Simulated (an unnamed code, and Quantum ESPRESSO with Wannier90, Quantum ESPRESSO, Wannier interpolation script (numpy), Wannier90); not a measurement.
# Do two codes agree on the Hall response of Ni?

Aim: run one cell of Ni through two programs and see how far the Hall conductivities agree.

Calculated with the unnamed code, and Quantum ESPRESSO with Wannier90; PBEsol, plane waves, spinors with spin–orbit coupling; Wannier interpolation.

**What experiment says.** Anomalous Hall conductivity: -646 S/cm (counted along the magnetisation); bulk nickel, as quoted in X. Wang, D. Vanderbilt, J. R. Yates and I. Souza, arXiv:0708.0858 (2007), Table II.

Most raw output is cut from this account.

**1. The starting structure**

It takes space group Fm-3m (No. 225, cubic). The conventional cell has a = 3.524 Å, b = 3.524 Å, c = 3.524 Å, α = 90.00°, β = 90.00°, γ = 90.00°. Nearest to Ni lie 12 Ni at 2.49 Å.

The cell is taken from the Crystallography Open Database. 

**2. The state with spin–orbit coupling, the unnamed code**

Anomalous and spin Hall currents need spin–orbit coupling here, so the states are spinors from the start. The run fixes the density and the energy scale for the windows of the Wannier step. With the coupling on, the direction of the moments lowers the symmetry and decides which components may be finite. A path through the zone is solved too, as a test for the model.

Starting order: parallel moments, majority spin along (0.00, 0.00, 1.00).

Input file input.yaml:

```yaml
crystal:
  lattice:
    - [0.0, 1.761935, 1.761935]
    - [1.761935, 0.0, 1.761935]
    - [1.761935, 1.761935, 0.0]
  atoms:
    - { symbol: Ni, position: [0.0, 0.0, 0.0], spin: 0.8, spin_axis: [0.0, 0.0, 1.0] }
kpoints:
  mp_grid: { grid: [10, 10, 10] }
  band_path:
    path:
      - [0.0, 0.0, 0.0]
      - [0.5, 0.0, 0.5]
      - [0.625, 0.25, 0.625]
      - [0.375, 0.375, 0.75]
      - [0.0, 0.0, 0.0]
      - [0.5, 0.5, 0.5]
    npoints: 15
scf:
  occupations: { method: fermi_dirac, width: 0.05 }
  n_extra_bands: 10
  max_iter: 120
hamiltonian:
  xc: pbesol
  pseudopotentials: { kind: nc_fr }
magnetization:
  noncollinear: true
  spin_orbit: true
basis:
  ecutwfc: 1070.0
output:
  write_bands: true
  eigenvalues: true
checkpoint:
  write: ck
```

Command:

```
dft run input.yaml --threads 4 --pin off --max-ram 8192MiB --backend cpu --events-out ev --progress --plain --runs-dir out
```

Run time: 19 s. Hardware: 4 threads of Arm Neoverse N1, shared host; peak memory 0.45 GiB; 74 s of CPU time.

Numbers from this step:

| Quantity | Value |
| --- | --- |
| Fermi energy | 18.31 eV |
| magnetization | 0.7227 μB |

The run ends ferromagnetic, in the typed pattern.

The cutoff lies under the one recommended for these potentials, to save time; total energies need not be converged at it.

**3. Overlaps and projections**

Hall sums need up to millions of k-points, far too many to solve directly. Wannier functions carry the Hamiltonian from a coarse mesh to any point. States in the frozen window are kept exactly on the mesh, and the wide outer window gives the s and p orbitals states to project on.

Trial orbitals: Ni 4s, Ni 4p and Ni 3d (18 spinor functions). The windows are counted from the Fermi energy of the run before: outer to 48.0 eV above it, frozen to 3.0 eV.

input.yaml, the sections that differ from step 2:

```yaml
kpoints:
  mp_grid: { grid: [10, 10, 10] }
checkpoint:
  read: ck
  post_process_only: true
output:
  wannier:
    kmesh: [7, 7, 7]
    projections:
      - { species: Ni, l: s, shell: 4 }
      - { species: Ni, l: p, shell: 4 }
      - { species: Ni, l: d, shell: 3 }
    seedname: w
    disentanglement:
      window: [9.01, 66.31]
      frozen_window: [9.01, 21.31]
      conv_tol: 1.0e-07
      mix: 1.0
    minimise: true
    conv_tol: 1.0e-05
    max_iter: 1500
    write_tb: true
    ahc: { kmesh: [21, 21, 21], sigma_tolerance_s_per_cm: 25.0 }
# crystal, scf, hamiltonian, magnetization, basis: as in step 2
```

Elapsed: 93 s, on 4 threads; peak memory 1 GiB; 5.7 min of CPU time.

Read from the output:

```yaml
gauge_invariant_spread: 9.508 Å²
total_spread: 12.20 Å²
line_searches_of_the_spread: 49
subspace_iterations: 41
mean_miss_of_frozen_states_between_mesh_points: 0.007099 eV
```

**4. Sums over the zone**

Now the model is summed over the zone. Several meshes show the convergence; the finer ones use the symmetry of the state to skip equivalent points.

A script picks the subspace from the projections, lowers the spread by a short descent, and takes spin and orbital operators from the orthonormalised projections. Pairs of states closer than 0.02 eV are damped in the spin and orbital sums (the key broadening serves the optics alone). Meshes are rounded to multiples of the Wannier mesh, and the results are averaged over the point group, which imposes its zeros and equalities. The tops of the windows are set anew from the energies on the Wannier mesh. The key l_leaves_out drops the listed p shells from the orbital operator. Vectors are given as (σ_yz, σ_zx, σ_xy). The axis is that of the majority spin, which the programs print as a positive magnetization (up less down electrons); the magnetic moment of electrons points against their spin, so papers that count along it give the other sign.

Input file berry.in:

```
seed = w
model = projections
fermi_energy = 18.31133
temperature = 300
threads = 4
electrons = 10
moments = 0.000 0.000 0.735
meshes = 49 49 49  105 105 105  154 154 154
reduce_mesh = true
outer_window = 9.01 59.72
frozen_window = 9.01 21.31
subspace_iterations = 15
spread_steps = 150
start = atomic
l_leaves_out = 2  # p shells of the metals
broadening = 0.2
plane = -0.0 -0.5 -0.5  0 1 0  0 0 1
plane_points = 61
node_window = 0.2
node_mesh = 14
tight_binding_limit = true
bands_file = bands.tsv
path = 0 0 0  0.5 0 0.5  0.625 0.25 0.625  0.375 0.375 0.75  0 0 0  0.5 0.5 0.5
check_window = 1.5
```

Command:

```
python berry.py berry.in
```

Wall time 3.6 min (4 threads); peak memory 0.49 GiB; 13 min of CPU time.

The model follows the run's bands within 1.5 eV of the Fermi energy to 13 meV r.m.s. and 101 meV at worst, inside the 50 and 400 meV that were set as limits.

On the meshes from coarse to fine the Hall conductivity along the spin axis at 300 K reads 2245, 2352 and 2306 S/cm. The last step changes it by about 2 %, so at the Fermi energy the sum has settled for this model.

On the meshes from coarse to fine the spin Hall component z:xy at 300 K reads 1305, 1319 and 1317 (hbar/e) S/cm. The last step changes it by under 1 %, so at the Fermi energy the sum has settled for this model.

T = 300 K, mesh [154, 154, 154]. Table of anomalous Hall conductivity, xy by shift of the Fermi energy, zero at the neutral filling:

| shift of the Fermi energy (eV) | anomalous Hall conductivity, xy (S/cm) |
| --- | --- |
| -1.50 | -1326 |
| -1.40 | -624 |
| -1.30 | -474 |
| -1.20 | -698 |
| -1.10 | -1104 |
| -1.00 | -1573 |
| -0.90 | -2240 |
| -0.80 | -2762 |
| -0.65 | -2186 |
| -0.55 | -870 |
| -0.45 | -460 |
| -0.35 | -200 |
| -0.25 | 120 |
| -0.15 | 694 |
| -0.05 | 1876 |
| 0.00 | 2306 |
| 0.05 | 2157 |
| 0.15 | 1493 |
| 0.25 | 1096 |
| 0.35 | 631 |
| 0.45 | 341 |
| 0.55 | 244 |
| 0.65 | 190 |
| 0.80 | 138 |
| 0.90 | 114 |
| 1.00 | 96.8 |
| 1.10 | 82.9 |
| 1.20 | 71.9 |
| 1.30 | 62.9 |
| 1.40 | 55.5 |
| 1.50 | 49.3 |

T = 300 K, mesh [154, 154, 154]. Table of spin Hall conductivity, z:xy by shift of the Fermi energy, zero at the neutral filling:

```
shift of the Fermi energy (eV)  spin Hall conductivity, z:xy ((hbar/e) S/cm)
                         -1.50                                          -667
                         -1.40                                          -601
                         -1.30                                          -405
                         -1.20                                          -243
                         -1.10                                          -176
                         -1.00                                          87.3
                         -0.90                                           760
                         -0.80                                          1252
                         -0.65                                           512
                         -0.55                                           266
                         -0.45                                           247
                         -0.35                                           293
                         -0.25                                           397
                         -0.15                                           625
                         -0.05                                          1115
                          0.00                                          1317
                          0.05                                          1295
                          0.15                                          1055
                          0.25                                           727
                          0.35                                           446
                          0.45                                           284
                          0.55                                           224
                          0.65                                           188
                          0.80                                           151
                          0.90                                           133
                          1.00                                           118
                          1.10                                           106
                          1.20                                          96.3
                          1.30                                          87.7
                          1.40                                          80.4
                          1.50                                            74
```

**5. SCF on spinors, Quantum ESPRESSO**

The second program starts from the same cell and the same pattern of moments (typed as fractions of the valence charge, somewhat larger).

Starting order: parallel moments, majority spin along (0.00, 0.00, 1.00).

Input file scf.in:

```
&control
  calculation = 'scf', prefix = 'w', outdir = './tmp', pseudo_dir = './pseudo'
/
&system
  ibrav = 0, nat = 1, ntyp = 1
  ecutwfc = 83
  occupations = 'smearing', smearing = 'fd', degauss = 0.003675
  nbnd = 29
  noncolin = .true., lspinorb = .true.
  starting_magnetization(1) = 0.067, angle1(1) = 0.0000, angle2(1) = 0.0000
/
&electrons
  conv_thr = 1e-09, mixing_beta = 0.4, mixing_mode = 'plain', electron_maxstep = 100
/
CELL_PARAMETERS angstrom
 0.00000000 1.76193500 1.76193500
 1.76193500 0.00000000 1.76193500
 1.76193500 1.76193500 0.00000000
ATOMIC_SPECIES
 Ni 1.0 Ni.upf
ATOMIC_POSITIONS crystal
 Ni 0.00000000 0.00000000 0.00000000
K_POINTS automatic
 10 10 10 0 0 0
```

Command:

```
OMP_NUM_THREADS=1 mpirun -n 4 pw.x -nk 4 -in scf.in > scf.out
```

Numbers from this step:

| Item | Value |
| --- | --- |
| Fermi energy | 18.31 eV |
| magnetization | 0, 0, 0.72 μB |
| absolute magnetization | 0.81 μB |

The run ends ferromagnetic, in the typed pattern.

**6. Non-self-consistent run**

This interface needs every point of a uniform mesh, without symmetry, and many empty states for the outer window.

Input file nscf.in:

```
&control
  calculation = 'nscf', prefix = 'w', outdir = './tmp', pseudo_dir = './pseudo', verbosity = 'low'
/
&system
  ibrav = 0, nat = 1, ntyp = 1
  ecutwfc = 83
  occupations = 'smearing', smearing = 'fd', degauss = 0.003675
  nbnd = 46
  noncolin = .true., lspinorb = .true.
  starting_magnetization(1) = 0.067, angle1(1) = 0.0000, angle2(1) = 0.0000
  nosym = .true., noinv = .true.
/
&electrons
  conv_thr = 1e-09, mixing_beta = 0.4, mixing_mode = 'plain', electron_maxstep = 100, diago_full_acc = .true.
/
CELL_PARAMETERS angstrom
 0.00000000 1.76193500 1.76193500
 1.76193500 0.00000000 1.76193500
 1.76193500 1.76193500 0.00000000
ATOMIC_SPECIES
 Ni 1.0 Ni.upf
ATOMIC_POSITIONS crystal
 Ni 0.00000000 0.00000000 0.00000000
K_POINTS crystal
343
 0.0000000000 0.0000000000 0.0000000000 0.00291545
 0.0000000000 0.0000000000 0.1428571429 0.00291545
 0.0000000000 0.0000000000 0.2857142857 0.00291545
 ... (the rest of the uniform mesh)
```

Command:

```
OMP_NUM_THREADS=1 mpirun -n 4 pw.x -nk 4 -in nscf.in > nscf.out
```

**7. The interface to Wannier90**

Overlaps between neighbouring points give spreads and the position operator; the spin matrices serve the spin current.

Input file pw2wan.in:

```
&inputpp
  outdir = './tmp', prefix = 'w', seedname = 'w'
  write_mmn = .true., write_amn = .true., write_spn = .true., spn_formatted = .true., write_uHu = .true.
/
```

Command:

```
OMP_NUM_THREADS=1 mpirun -n 4 pw2wannier90.x -in pw2wan.in > pw2wannier90.out
```

**8. Wannier90**

Wannier90 first disentangles the subspace, then fixes the gauge.

Input file w.win:

```
num_wann = 18
num_bands = 38
exclude_bands = 1-8
dis_win_max = 59.66
dis_froz_max = 21.31
dis_num_iter = 200
dis_conv_tol = 1e-7
dis_mix_ratio = 0.8
num_iter = 200
conv_tol = 1e-6
conv_window = 4
num_print_cycles = 50
guiding_centres = true
spinors = true
spn_formatted = true
write_u_matrices = true
begin projections
f=0.000000,0.000000,0.000000:s;p;d
end projections
begin unit_cell_cart
ang
 0.00000000 1.76193500 1.76193500
 1.76193500 0.00000000 1.76193500
 1.76193500 1.76193500 0.00000000
end unit_cell_cart
begin atoms_frac
Ni 0.00000000 0.00000000 0.00000000
end atoms_frac
mp_grid = 7 7 7
begin kpoints
 0.0000000000 0.0000000000 0.0000000000
 0.0000000000 0.0000000000 0.1428571429
 0.0000000000 0.0000000000 0.2857142857
 ... (the rest of the uniform mesh)
end kpoints
```

Command:

```
OMP_NUM_THREADS=1 mpirun -n 4 wannier90.x w > wannier90.out
```

Read from the output:

```yaml
gauge_invariant_spread: 10.50 Å²
diagonal_spread: 3.51e-5 Å²
off_diagonal_spread: 6.644 Å²
total_spread: 17.14 Å²
```

Interpolated by postw90 (geninterp) along a path through the zone, the model misses the run's bands near the Fermi energy by 14 meV r.m.s. (96 meV at most).

(Continued in part 2 of 2.)

[Logs and program files are shortened in this print: banners, set-up blocks, solver, clock and traceback lines can be left out without a mark of their own.]

[Logs are printed without paths, hosts, clocks, repeated set-up lines and the standing remarks that a program may print on its own settings, such as how far it seeks lower states.]

[Hosts, paths, dates, database ids (printed as entryN), source tags and the programs' standing remarks are cut or masked in the printed files.]

[Where a cell is said to come from a database of computed structures, the database is the Materials Project.]

[Lattice constants of own cells that a recipe calls measured were typed without a cited source.]

[This study's Quantum ESPRESSO runs used version 7.5.]
